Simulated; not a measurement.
In doubt: one-shot GW on d or f shells is unsure, so the values of those runs are not to be relied on.

CuSbS2 (Chalcostibite), computed twice by G0W0.

```
Cu Sb S
1.0
     6.01600    0.00000    0.00000
     0.00000    3.79680    0.00000
     0.00000    0.00000   14.49900
Cu Sb S
4 4 8
Direct
  0.74630 0.75000 0.17210
  0.75370 0.25000 0.67210
  0.24630 0.75000 0.32790
  0.25370 0.25000 0.82790
  0.22450 0.25000 0.06360
  0.27550 0.75000 0.56360
  0.72450 0.25000 0.43640
  0.77550 0.75000 0.93640
  0.62400 0.25000 0.09600
  0.87600 0.75000 0.59600
  0.12400 0.25000 0.40400
  0.37600 0.75000 0.90400
  0.13100 0.75000 0.17870
  0.36900 0.25000 0.67870
  0.63100 0.75000 0.32130
  0.86900 0.25000 0.82130
```

The cell and positions come from the Crystallography Open Database and are kept as given unless a step says otherwise. Spin-orbit coupling is left out unless a run names it.

The first (start LDA, 2×4×2 mesh, 162 empty bands, screening to 36 eV, PAW set soft_1 files; 1 × NVIDIA H100 80GB HBM3 (shared by 6 runs) with 3 threads of AMD EPYC 7R13 (Zen 3), shared host) gave, on its mesh: starting gap 0.81 eV, G0W0 gap 1.71 eV, RPA ε∞ (mean) 14.88, 23 s.

Question: The second changes empty bands from 162 to 459 and screening cutoff (eV) from 36 to 72. What does it give?

It gave: starting gap 0.81 eV, G0W0 gap 1.34 eV, RPA ε∞ (mean) 14.66, 43 s. The G0W0 gap moves by −0.37 eV, +0.00 eV from the start and −0.37 eV from the correction.

Limits: not at the basis limit; d shell near the gap, gap tends to lie low; no spin-orbit coupling; coarse k mesh.

[Paths, hosts, dates, memory and timing lines, banners, echoed tables and standing remarks are left out of the program output.]

[Logs are printed without paths, hosts, clocks, repeated set-up lines and the standing remarks that a program may print on its own settings, such as how far it seeks lower states.]

[Runs of the session that timed out or met a known fault of the program may be left out.]

[Cells called generated may have been cut or substituted from an entry of the Crystallography Open Database or the Materials Project.]

[Hosts, paths, dates, database ids (printed as entryN), source tags and the programs' standing remarks are cut or masked in the printed files.]
